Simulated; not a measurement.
# Preparing Li2O (Fm-3m) as a host crystal

Aim: the runs on the perfect crystal Li2O (Fm-3m) that a defect calculation needs first.

Calculated with an electronic-structure code; plane-wave PAW DFT, PBE; relaxation of the host's cell and atoms; PAW set soft_1, in the first sound run; inputs show where later runs differ.

This is a report of a sequence of runs, with most program output left out.

**1. Set-up**

It takes space group Fm-3m (No. 225, cubic). Conventional cell: a = 4.654 Å, b = 4.654 Å, c = 4.654 Å, α = 90.00°, β = 90.00°, γ = 90.00°. Li has 4 O at 2.02 Å nearest. Nearest to O lie 8 Li at 2.02 Å. Farther neighbours and most contacts between anions are not listed.

**2. Host cell relaxation**

Cell and atoms are relaxed together, until forces and stress fall under their thresholds.

Contents of cell/input.yaml:

```yaml
crystal:
  lattice:
    - [0.0, 2.3268544, 2.3268544]
    - [2.3268544, 0.0, 2.3268544]
    - [2.3268544, 2.3268544, 0.0]
  atoms:
    - { symbol: Li, position: [0.75, 0.75, 0.75] }
    - { symbol: Li, position: [0.25, 0.25, 0.25] }
    - { symbol: O, position: [0.0, 0.0, 0.0] }
basis:
  ecutwfc: 420
  xc_grid: 2
hamiltonian:
  xc: pbe
  pseudopotentials: { kind: paw, paw: { folder: soft_1 } }
kpoints:
  mp_grid: { grid: [10, 10, 10] }
scf:
  occupations: { method: fixed }
  max_iter: 100
relax:
  f_tol: 0.005
  max_steps: 60
  cell: {}
output:
  forces: true
  stress: true
checkpoint:
  write: "../cell.run"
  compress: false
  write_wavefunctions: false
  write_every: 100000
```

Run with:

```bash
> dft run input.yaml --threads 4 --pin off --max-ram 17899MiB --backend cpu --events-out ev --progress --plain --runs-dir out
```

It took 1.6 s on 4 threads of Arm Neoverse V2, shared host; peak memory 0.26 GiB; 3.5 s of CPU time.

Step by step:

```tsv
step	energy less that of the first step (eV)	largest force component (eV/Å)	pressure (GPa)	volume (Å³)
1	0.0000	0.0000	-1.42	25.20
2	-0.0014	0.0000	-0.95	25.05
3	-0.0028	0.0000	0.02	24.74
4*	-0.0021	0.0000	-0.03	24.74
```

Relaxation steps marked * repeat the geometry before them on a plane-wave basis chosen anew for their cell, so energy and pressure can jump there.

Forces are held to the 48 operations that the run works with; a distortion that breaks them can't arise in this run.

```tsv
conventional cell, symmetrised	before	after	change
a (Å)	4.654	4.626	-0.6 %
b (Å)	4.654	4.626	-0.6 %
c (Å)	4.654	4.626	-0.6 %
volume (Å³/atom)	8.40	8.25	-1.8 %
```

Final coordinates:

```xyz
3
Lattice="0.0000 2.3128 2.3128 2.3128 0.0000 2.3128 2.3128 2.3128 0.0000" Properties=species:S:1:pos:R:3 pbc="T T T"
Li    3.4693    3.4693    3.4693
Li    1.1564    1.1564    1.1564
O     0.0000    0.0000    0.0000
```

This step gave:

```
pressure : -0.03236 GPa
```

The relaxation ends with a pressure of -0.03 GPa.

**3. Defect free supercell relaxed in its symmetry**

This cell, the one that will hold the defects, is built from the relaxed host. Symmetry fixes every atom, so this run gives the energy of the symmetric cell at the supercell's k-points, the reference for the test of stability.

This step: plane-wave PAW DFT, PBE; relaxation of the defect-free supercell in its symmetry; PAW set soft_1.

System of this step: Li2O (Fm-3m). The cell holds 48 atoms: 32 Li and 16 O. Its edges and angles: a = 8.012 Å, b = 8.012 Å, c = 8.012 Å, α = 109.5°, β = 109.5°, γ = 109.5°.

Contents of pristine.symmetric/input.yaml:

```yaml
crystal:
  lattice:
    - [-4.6256827137, 4.6256827137, 4.6256827137]
    - [4.6256827137, -4.6256827137, 4.6256827137]
    - [4.6256827137, 4.6256827137, -4.6256827137]
  atoms:
    - { symbol: Li, position: [0.0, 0.0, 0.25] }
    - { symbol: Li, position: [0.0, 0.25, 0.0] }
    - { symbol: Li, position: [0.0, 0.5, 0.75] }
    - { symbol: Li, position: [0.0, 0.75, 0.5] }
    - { symbol: Li, position: [0.25, 0.0, 0.0] }
    - { symbol: Li, position: [0.25, 0.25, 0.75] }
    - { symbol: Li, position: [0.25, 0.5, 0.5] }
    - { symbol: Li, position: [0.25, 0.75, 0.25] }
[... 36 atom lines left out ...]
    - { symbol: O, position: [0.75, 0.0, 0.25] }
    - { symbol: O, position: [0.75, 0.25, 0.0] }
    - { symbol: O, position: [0.75, 0.5, 0.75] }
    - { symbol: O, position: [0.75, 0.75, 0.5] }
basis:
  ecutwfc: 420
  xc_grid: 2
hamiltonian:
  xc: pbe
  pseudopotentials: { kind: paw, paw: { folder: soft_1 } }
kpoints:
  mp_grid: { grid: [1, 1, 1] }
scf:
  occupations: { method: fermi_dirac, width: 0.01 }
  max_iter: 100
  lower_state_search: "off"
output:
  forces: true
relax:
  f_tol: 0.015
  max_steps: 60
  escape_saddle: false
checkpoint:
  write: "../pristine.symmetric.run"
  compress: false
  write_wavefunctions: false
  write_every: 100000
```

Wall time 1.2 s (4 threads); peak memory 0.48 GiB; 3.7 s of CPU time.

The forces vanish from the start, and no atom moves.

**4. Defect free supercell relaxed from displaced atoms**

This step: plane-wave PAW DFT, PBE; relaxation of the defect-free supercell from random displacements, a test of the host's stability; PAW set soft_1.

pristine.rattled/input.yaml, as its differences from pristine.symmetric/input.yaml of step 3:

```diff
@@ -70,6 +70,6 @@
   f_tol: 0.015
-  max_steps: 60
-  escape_saddle: false
+  max_steps: 120
+  random_displacement: { amplitude: 0.06, seed: 702 }
 checkpoint:
-  write: "../pristine.symmetric.run"
+  write: "../pristine.rattled.run"
   compress: false
```

Run time: 5 s. Hardware: 4 threads; peak memory 0.48 GiB.

Relaxation path:

```tsv
step	energy less that of the first step (eV)	largest force component (eV/Å)
1	0.0000	0.7104
2	-0.3497	0.3004
3	-0.5260	0.0066
4	-0.5260	0.0066
```

The relaxation ends 11 meV an atom lower than the displaced start, with a largest force component of 0.0066 eV/Å.

**5. Host on a dense mesh**

This step: plane-wave PAW DFT, PBE; single point of the defect-free host, a test of the k-point sampling; PAW set soft_1.

System of this step: Li2O (Fm-3m). The structure is cubic, space group Fm-3m (No. 225). The conventional cell has a = 4.626 Å, b = 4.626 Å, c = 4.626 Å, α = 90.00°, β = 90.00°, γ = 90.00°. Li has 4 O at 2.00 Å nearest. O has 8 Li at 2.00 Å nearest. Farther neighbours and most contacts between anions are not listed.

Contents of dense/input.yaml:

```yaml
crystal:
  lattice:
    - [0.0, 2.3128413568, 2.3128413568]
    - [2.3128413568, 0.0, 2.3128413568]
    - [2.3128413568, 2.3128413568, 0.0]
  atoms:
    - { symbol: Li, position: [0.75, 0.75, 0.75] }
    - { symbol: Li, position: [0.25, 0.25, 0.25] }
    - { symbol: O, position: [0.0, 0.0, 0.0] }
basis:
  ecutwfc: 420
  xc_grid: 2
hamiltonian:
  xc: pbe
  pseudopotentials: { kind: paw, paw: { folder: soft_1 } }
kpoints:
  mp_grid: { grid: [10, 10, 10] }
scf:
  occupations: { method: fermi_dirac, width: 0.01 }
  max_iter: 100
  lower_state_search: "off"
checkpoint:
  write: "../dense.run"
  compress: false
  write_wavefunctions: false
  write_every: 100000
```

Elapsed: 0.28 s, on 4 threads; peak memory 0.24 GiB; 0.75 s of CPU time.

**6. Defect free supercell at the zone centre**

The supercell is run at the zone centre, to see how far that sampling misses the dense mesh.

System of this step: Li2O (Fm-3m). The cell holds 48 atoms: 32 Li and 16 O. Its edges and angles: a = 8.012 Å, b = 8.012 Å, c = 8.012 Å, α = 109.5°, β = 109.5°, γ = 109.5°.

pristine.sampling_gamma/input.yaml, as its differences from pristine.rattled/input.yaml of step 4:

```diff
@@ -66,10 +66,4 @@
   lower_state_search: "off"
-output:
-  forces: true
-relax:
-  f_tol: 0.015
-  max_steps: 120
-  random_displacement: { amplitude: 0.06, seed: 702 }
 checkpoint:
-  write: "../pristine.rattled.run"
+  write: "../pristine.sampling_gamma.run"
   compress: false
```

The job ended after 0.95 s (4 threads; peak memory 0.47 GiB; 3 s of CPU time).

**7. Defect free supercell at the quarter point**

The supercell is run at one point off the zone centre, to see how far that sampling misses the dense mesh.

pristine.sampling_quarter/input.yaml, as its differences from pristine.sampling_gamma/input.yaml of step 6:

```diff
@@ -61,3 +61,3 @@
 kpoints:
-  mp_grid: { grid: [1, 1, 1] }
+  mp_grid: { grid: [1, 1, 1], shift: [0.25, 0.25, 0.25] }
 scf:
@@ -67,3 +67,3 @@
 checkpoint:
-  write: "../pristine.sampling_gamma.run"
+  write: "../pristine.sampling_quarter.run"
   compress: false
```

The job ended after 1.4 s (4 threads; peak memory 0.63 GiB; 4.8 s of CPU time).

**8. What came out**

- primitive cell vectors, lengths: 3.271, 3.271, 3.271 Å
- supercell relaxed in its symmetry less the displaced and relaxed one: 0.000 eV
- energy an atom at the zone centre alone less that on the dense mesh: 0.010 eV
- energy an atom at one point at (¼, ¼, ¼) less that on the dense mesh: 0.000 eV

Step 2: The cell shrank by 1.8 % in volume. Step 4: The energy fell by 0.526 eV from the randomly displaced start; the atoms end within 0.005 Å of the sites as typed, once the mean shift is taken out. The displaced cell ends within 0.01 eV of the symmetric one relaxed in its symmetry, so no lower structure shows in this supercell. All at zero temperature.

[Logs are printed without paths, hosts, clocks, repeated set-up lines and the standing remarks that a program may print on its own settings, such as how far it seeks lower states.]

[Hosts, paths, dates, database ids (printed as entryN), source tags and the programs' standing remarks are cut or masked in the printed files.]

[Runs of the host that timed out are not shown.]

[For some hosts the program warned that the k-mesh of the response run may be too coarse for force constants and the static dielectric constant; such warnings are not always shown.]
